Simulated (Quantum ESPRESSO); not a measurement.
# Magnetic state of EuGe2 from several starts, part 2 of 3

Wanted: the moments of EuGe2 and the energy of each order that was tried.

Quantum ESPRESSO 7.5; PBE with U = 4.8 eV on Eu f (atomic projectors); plane waves with SSSP 1.3 efficiency PBE potentials, no spin-orbit coupling.

So far: The starting structure; Run 1 (ferro +).

## Step 3: Run 2 (antiferro q=(0,1/2,0) +−)

The cell is doubled to 6 atoms to hold this order. The wavevector q is in fractions of the reciprocal vectors of the crystal's primitive cell, as the cells of these inputs are built from it; moments change sign between cells as cos(2π q·R).

The input, pw.in:

```
&CONTROL
  calculation = 'scf'
  prefix = 'pwscf'
  outdir = './tmp'
  pseudo_dir = './pseudo'
  disk_io = 'nowf'
/
&SYSTEM
  ibrav = 0
  celldm(1) = 8
  nat = 6
  ntyp = 3
  ecutwfc = 38
  ecutrho = 300
  nbnd = 57
  occupations = 'smearing'
  smearing = 'fd'
  degauss = 0.00734986
  nspin = 2
  starting_magnetization(1) = 0.4118
  starting_magnetization(2) = -0.4118
  starting_magnetization(3) = 0
/
&ELECTRONS
  conv_thr = 1.2d-08
  electron_maxstep = 150
  mixing_beta = 0.3
/
ATOMIC_SPECIES
Eu1   151.9640 Eu.paw.z_17.atompaw.wentzcovitch.v1.2.upf
Eu2   151.9640 Eu.paw.z_17.atompaw.wentzcovitch.v1.2.upf
Ge     72.6300 ge_pbe_v1.4.uspp.F.UPF
CELL_PARAMETERS alat
   1.0294878053854    0.0000000000000    0.0000000000000
  -1.0294878053618    1.7831251846897    0.0000000000000
   0.0000000000000    0.0000000000000    1.0135138195668
ATOMIC_POSITIONS crystal
Eu1     0.0000000000    0.0000000000    0.0000000000
Eu2     0.0000000000    0.5000000000    0.0000000000
Ge      0.6666666700    0.1666666650    0.5157329300
Ge      0.6666666700    0.6666666650    0.5157329300
Ge      0.3333333300    0.3333333350    0.4842670700
Ge      0.3333333300    0.8333333350    0.4842670700
K_POINTS automatic
8 4 8 0 0 0
HUBBARD {atomic}
U Eu1-4f 4.8000
U Eu2-4f 4.8000
```

Launch:

```
$ OMP_NUM_THREADS=1 mpirun -n 4 pw.x -nk 4 -in pw.in > pw.out
```

The log of the run:

```text
[banner, memory and clock lines left out]
Program PWSCF v.7.5 starts

     file Eu.paw.z_17.atompaw.wentzcovitch.v1.2.upf: wavefunction(s)  6S 0P 5D 0D 4F 0F renormalized
     file Eu.paw.z_17.atompaw.wentzcovitch.v1.2.upf: wavefunction(s)  6S 0P 5D 0D 4F 0F renormalized
     Message from routine setup:
     using ibrav=0 with symmetry is DISCOURAGED, use correct ibrav instead

     bravais-lattice index     =            0
     lattice parameter (alat)  =       8.0000  a.u.
     unit-cell volume          =     952.5827 (a.u.)^3
     number of atoms/cell      =            6
     number of atomic types    =            3
     number of electrons       =        90.00
     number of Kohn-Sham states=           57
     kinetic-energy cutoff     =      38.0000  Ry
     charge density cutoff     =     300.0000  Ry
     scf convergence threshold =      1.2E-08
     mixing beta               =       0.3000
     number of iterations used =            8  plain     mixing
     Exchange-correlation=  SLA  PW   PBX  PBC
                           (   1   4   3   4   0   0   0)
     Hubbard projectors: atomic
     Hubbard parameters of DFT+U (Dudarev formulation) in eV:
     U(Eu1-4f) =  4.8000
     U(Eu2-4f) =  4.8000

     Internal variables: lda_plus_u =T, lda_plus_u_kind = 0

     Internal variables: orbital_resolved =F, hub_pot_fix =F, apply_U = F

     celldm(1)=   8.000000  celldm(2)=   0.000000  celldm(3)=   0.000000
     celldm(4)=   0.000000  celldm(5)=   0.000000  celldm(6)=   0.000000

     crystal axes: (cart. coord. in units of alat)
               a(1) = (   1.029488   0.000000   0.000000 )
               a(2) = (  -1.029488   1.783125   0.000000 )
               a(3) = (   0.000000   0.000000   1.013514 )

     reciprocal axes: (cart. coord. in units 2 pi/alat)
               b(1) = (  0.971357  0.560813 -0.000000 )
               b(2) = (  0.000000  0.560813  0.000000 )
               b(3) = (  0.000000 -0.000000  0.986666 )

     PseudoPot. # 1 for Eu read from file:
     Eu.paw.z_17.atompaw.wentzcovitch.v1.2.upf
     Pseudo is Projector augmented-wave + core cor, Zval = 17.0

     PseudoPot. # 2 for Eu read from file:
     Eu.paw.z_17.atompaw.wentzcovitch.v1.2.upf
     Pseudo is Projector augmented-wave + core cor, Zval = 17.0

     PseudoPot. # 3 for Ge read from file:
     ge_pbe_v1.4.uspp.F.UPF
     Pseudo is Ultrasoft + core correction, Zval = 14.0

     atomic species   valence    mass     pseudopotential
     Eu1              17.00   151.96400     Eu( 1.00)
     Eu2              17.00   151.96400     Eu( 1.00)
     Ge               14.00    72.63000     Ge( 1.00)

     Starting magnetic structure
     atomic species   magnetization
     Eu1             0.412
     Eu2            -0.412
     Ge              0.000

      4 Sym. Ops., with inversion, found

   Cartesian axes

     site n.     atom                  positions (alat units)
         1        Eu1    tau(   1) = (   0.0000000   0.0000000   0.0000000  )
         2        Eu2    tau(   2) = (  -0.5147439   0.8915626   0.0000000  )
         3        Ge     tau(   3) = (   0.5147439   0.2971875   0.5227025  )
         4        Ge     tau(   4) = (   0.0000000   1.1887501   0.5227025  )
         5        Ge     tau(   5) = (  -0.0000000   0.5943751   0.4908114  )
         6        Ge     tau(   6) = (  -0.5147439   1.4859377   0.4908114  )

     number of k points=    86  Fermi-Dirac smearing, width (Ry)=  0.0073
                       cart. coord. in units 2pi/alat
        k(    1) = (   0.0000000   0.0000000   0.0000000), wk =   0.0039062
        k(    2) = (   0.0000000   0.0000000   0.1233333), wk =   0.0078125
        k(    3) = (   0.0000000   0.0000000   0.2466666), wk =   0.0078125
        k(    4) = (   0.0000000   0.0000000   0.3699999), wk =   0.0078125
        k(    5) = (   0.0000000   0.0000000  -0.4933332), wk =   0.0039062
        [... 81 further k-points ...]

     Dense  grid:    83619 G-vectors     FFT dimensions: (  45,  96,  45)

     Smooth grid:    30137 G-vectors     FFT dimensions: (  36,  72,  32)

     Check: negative core charge=   -0.000001
     Generating pointlists ...
     new r_m :   0.3180 (alat units)  2.5437 (a.u.) for type    1
     new r_m :   0.3180 (alat units)  2.5437 (a.u.) for type    2
     new r_m :   0.2455 (alat units)  1.9643 (a.u.) for type    3

     Initial potential from superposition of free atoms

     starting charge      89.9871, renormalised to      90.0000

     STARTING HUBBARD OCCUPATIONS:

     =================== HUBBARD OCCUPATIONS ===================
     ------------------------ ATOM    1 ------------------------
     Tr[ns(  1)] (up, down, total) =   6.00000  0.00000  6.00000
     Atomic magnetic moment for atom   1 =   6.00000
     [... lines left out ...]
     ------------------------ ATOM    2 ------------------------
     Tr[ns(  2)] (up, down, total) =   0.00000  6.00000  6.00000
     Atomic magnetic moment for atom   2 =  -6.00000
     [... lines left out ...]
     Number of occupied Hubbard levels =   12.0000

     Atomic wfc used for Hubbard projectors are NOT orthogonalized

     Starting wfcs are  100 randomized atomic wfcs
     Checking if some PAW data can be deallocated...

     Self-consistent Calculation

     iteration #  1     ecut=    38.00 Ry     beta= 0.30
     Davidson diagonalization with overlap
     ethr =  1.00E-02,  avg # of iterations =  2.0

     =================== HUBBARD OCCUPATIONS ===================
     ------------------------ ATOM    1 ------------------------
     Tr[ns(  1)] (up, down, total) =   7.02952  0.02165  7.05117
     Atomic magnetic moment for atom   1 =   7.00787
     [... lines left out ...]
     ------------------------ ATOM    2 ------------------------
     Tr[ns(  2)] (up, down, total) =   0.01980  7.02842  7.04823
     Atomic magnetic moment for atom   2 =  -7.00862
     [... lines left out ...]
     Number of occupied Hubbard levels =   14.0994

     total energy              =   -2139.47324681 Ry
     estimated scf accuracy    <       1.12208247 Ry

     total magnetization       =     0.01 Bohr mag/cell
     absolute magnetization    =    15.16 Bohr mag/cell

     iteration #  2     ecut=    38.00 Ry     beta= 0.30
     Davidson diagonalization with overlap
     c_bands:  1 eigenvalues not converged
     ethr =  1.25E-03,  avg # of iterations = 10.8

     total energy              =   -2139.76512318 Ry
     estimated scf accuracy    <       0.17357735 Ry

     total magnetization       =     0.00 Bohr mag/cell
     absolute magnetization    =    14.64 Bohr mag/cell

     [... further iterations left out ...]

     iteration # 14     ecut=    38.00 Ry     beta= 0.30
     Davidson diagonalization with overlap
     ethr =  6.06E-11,  avg # of iterations =  4.9

     total energy              =   -2139.85303957 Ry
     estimated scf accuracy    <       0.00000005 Ry

     total magnetization       =    -0.00 Bohr mag/cell
     absolute magnetization    =    14.30 Bohr mag/cell

     iteration # 15     ecut=    38.00 Ry     beta= 0.30
     Davidson diagonalization with overlap
     ethr =  5.48E-11,  avg # of iterations =  2.1

     Magnetic moment per site  (integrated on atomic sphere of radius R)
     atom   1 (R=0.318)  charge= 15.1307  magn=  6.8803
     atom   2 (R=0.318)  charge= 15.1307  magn= -6.8803
     atom   3 (R=0.246)  charge= 11.9613  magn= -0.0058
     atom   4 (R=0.246)  charge= 11.9613  magn=  0.0058
     atom   5 (R=0.246)  charge= 11.9613  magn=  0.0058
     atom   6 (R=0.246)  charge= 11.9613  magn= -0.0058

     End of self-consistent calculation

     =================== HUBBARD OCCUPATIONS ===================
     ------------------------ ATOM    1 ------------------------
     Tr[ns(  1)] (up, down, total) =   6.90667  0.01146  6.91814
     Atomic magnetic moment for atom   1 =   6.89521
     [... lines left out ...]
     ------------------------ ATOM    2 ------------------------
     Tr[ns(  2)] (up, down, total) =   0.01146  6.90667  6.91813
     Atomic magnetic moment for atom   2 =  -6.89521
     [... lines left out ...]
     Number of occupied Hubbard levels =   13.8363

     Number of k-points >= 100: set verbosity='high' to print the bands.

     the Fermi energy is    11.2367 ev

!    total energy              =   -2139.85303959 Ry
     estimated scf accuracy    <          5.2E-10 Ry
     smearing contrib. (-TS)   =      -0.00667140 Ry
     internal energy E=F+TS    =   -2139.84636818 Ry

     The total energy is F=E-TS. E is the sum of the following terms:
     one-electron contribution =    -656.16779961 Ry
     hartree contribution      =     412.36303149 Ry
     xc contribution           =    -276.12594705 Ry
     ewald contribution        =    -706.41880975 Ry
     Hubbard energy            =       0.03639429 Ry
     one-center paw contrib.   =    -913.53323755 Ry

     total magnetization       =     0.00 Bohr mag/cell
     absolute magnetization    =    14.30 Bohr mag/cell

     convergence has been achieved in  15 iterations
```

Elapsed: 3.6 min, on 4 MPI ranks of Intel Xeon 6975P-C (Granite Rapids), shared host; peak memory 1.9 GiB; 15 min of CPU time.

Spin moment in the atom's sphere by atom:

| atom | spin moment in the atom's sphere (μB) |
| --- | --- |
| Eu1 | 6.88 |
| Eu2 | -6.88 |
| Ge3 | -0.01 |
| Ge4 | 0.01 |
| Ge5 | 0.01 |
| Ge6 | -0.01 |

This step gave:

```
smearing term TS       : 0.09077 eV
magnetization          : 0 μB
absolute magnetization : 14.30 μB
final state            : antiferromagnetic
```

## Step 4: Run 3 (antiferro q=(0,1/2,1/2) +−)

This order needs a doubled cell of 6 atoms.

Edit pw.in of step 3 so:

```diff
@@ -35,3 +35,3 @@
   -1.0294878053618    1.7831251846897    0.0000000000000
-   0.0000000000000    0.0000000000000    1.0135138195668
+  -0.5147439026809    0.8915625923449    1.0135138195668
 ATOMIC_POSITIONS crystal
@@ -39,6 +39,6 @@
 Eu2     0.0000000000    0.5000000000    0.0000000000
-Ge      0.6666666700    0.1666666650    0.5157329300
-Ge      0.6666666700    0.6666666650    0.5157329300
-Ge      0.3333333300    0.3333333350    0.4842670700
-Ge      0.3333333300    0.8333333350    0.4842670700
+Ge      0.6666666700    0.9088002000    0.5157329300
+Ge      0.6666666700    0.4088002000    0.5157329300
+Ge      0.3333333300    0.0911998000    0.4842670700
+Ge      0.3333333300    0.5911998000    0.4842670700
 K_POINTS automatic
```

The log of the run:

```text
     [... lines left out ...]
Program PWSCF v.7.5 starts
     [... lines left out ...]
     number of atoms/cell      =            6
     [... lines left out ...]
     number of electrons       =        90.00
     number of Kohn-Sham states=           57
     kinetic-energy cutoff     =      38.0000  Ry
     charge density cutoff     =     300.0000  Ry
     scf convergence threshold =      1.2E-08
     [... lines left out ...]
      4 Sym. Ops., with inversion, found
     [... lines left out ...]
     number of k points=    78  Fermi-Dirac smearing, width (Ry)=  0.0073
     [... lines left out ...]
     iteration # 13     ecut=    38.00 Ry     beta= 0.30
     [... lines left out ...]
     Magnetic moment per site  (integrated on atomic sphere of radius R)
     atom   1 (R=0.318)  charge= 15.1304  magn=  6.8738
     atom   2 (R=0.318)  charge= 15.1304  magn= -6.8738
     atom   3 (R=0.246)  charge= 11.9613  magn= -0.0004
     atom   4 (R=0.246)  charge= 11.9613  magn=  0.0004
     atom   5 (R=0.246)  charge= 11.9613  magn= -0.0004
     atom   6 (R=0.246)  charge= 11.9613  magn=  0.0004
     [... lines left out ...]
     Tr[ns(  1)] (up, down, total) =   6.90674  0.01143  6.91818
     [... lines left out ...]
     Tr[ns(  2)] (up, down, total) =   0.01143  6.90675  6.91818
     [... lines left out ...]
     the Fermi energy is    11.2405 ev
!    total energy              =   -2139.85259854 Ry
     estimated scf accuracy    <          8.1E-09 Ry
     smearing contrib. (-TS)   =      -0.00673726 Ry
     [... lines left out ...]
     total magnetization       =     0.00 Bohr mag/cell
     absolute magnetization    =    14.24 Bohr mag/cell
     convergence has been achieved in  13 iterations
```

Run time: 3.3 min. Hardware: 4 MPI ranks; peak memory 1.9 GiB; 13 min of CPU time.

Spin moment in the atom's sphere by atom:

```
atom  spin moment in the atom's sphere (μB)
 Eu1                                   6.87
 Eu2                                  -6.87
 Ge3                                   0.00
 Ge4                                   0.00
 Ge5                                   0.00
 Ge6                                   0.00
```

This step gave:

```yaml
smearing_term_ts: 0.09167 eV
magnetization: 0 μB
absolute_magnetization: 14.24 μB
final_state: antiferromagnetic
```

(Continued in part 3 of 3.)

[Logs and program files are shortened in this print: banners, set-up blocks, solver, clock and traceback lines can be left out without a mark of their own.]

[Logs are printed without paths, hosts, clocks, repeated set-up lines and the standing remarks that a program may print on its own settings, such as how far it seeks lower states.]

[Hosts, paths, dates, database ids (printed as entryN), source tags and the programs' standing remarks are cut or masked in the printed files.]

[Where a cell is said to come from a database of computed structures, the database is the Materials Project.]
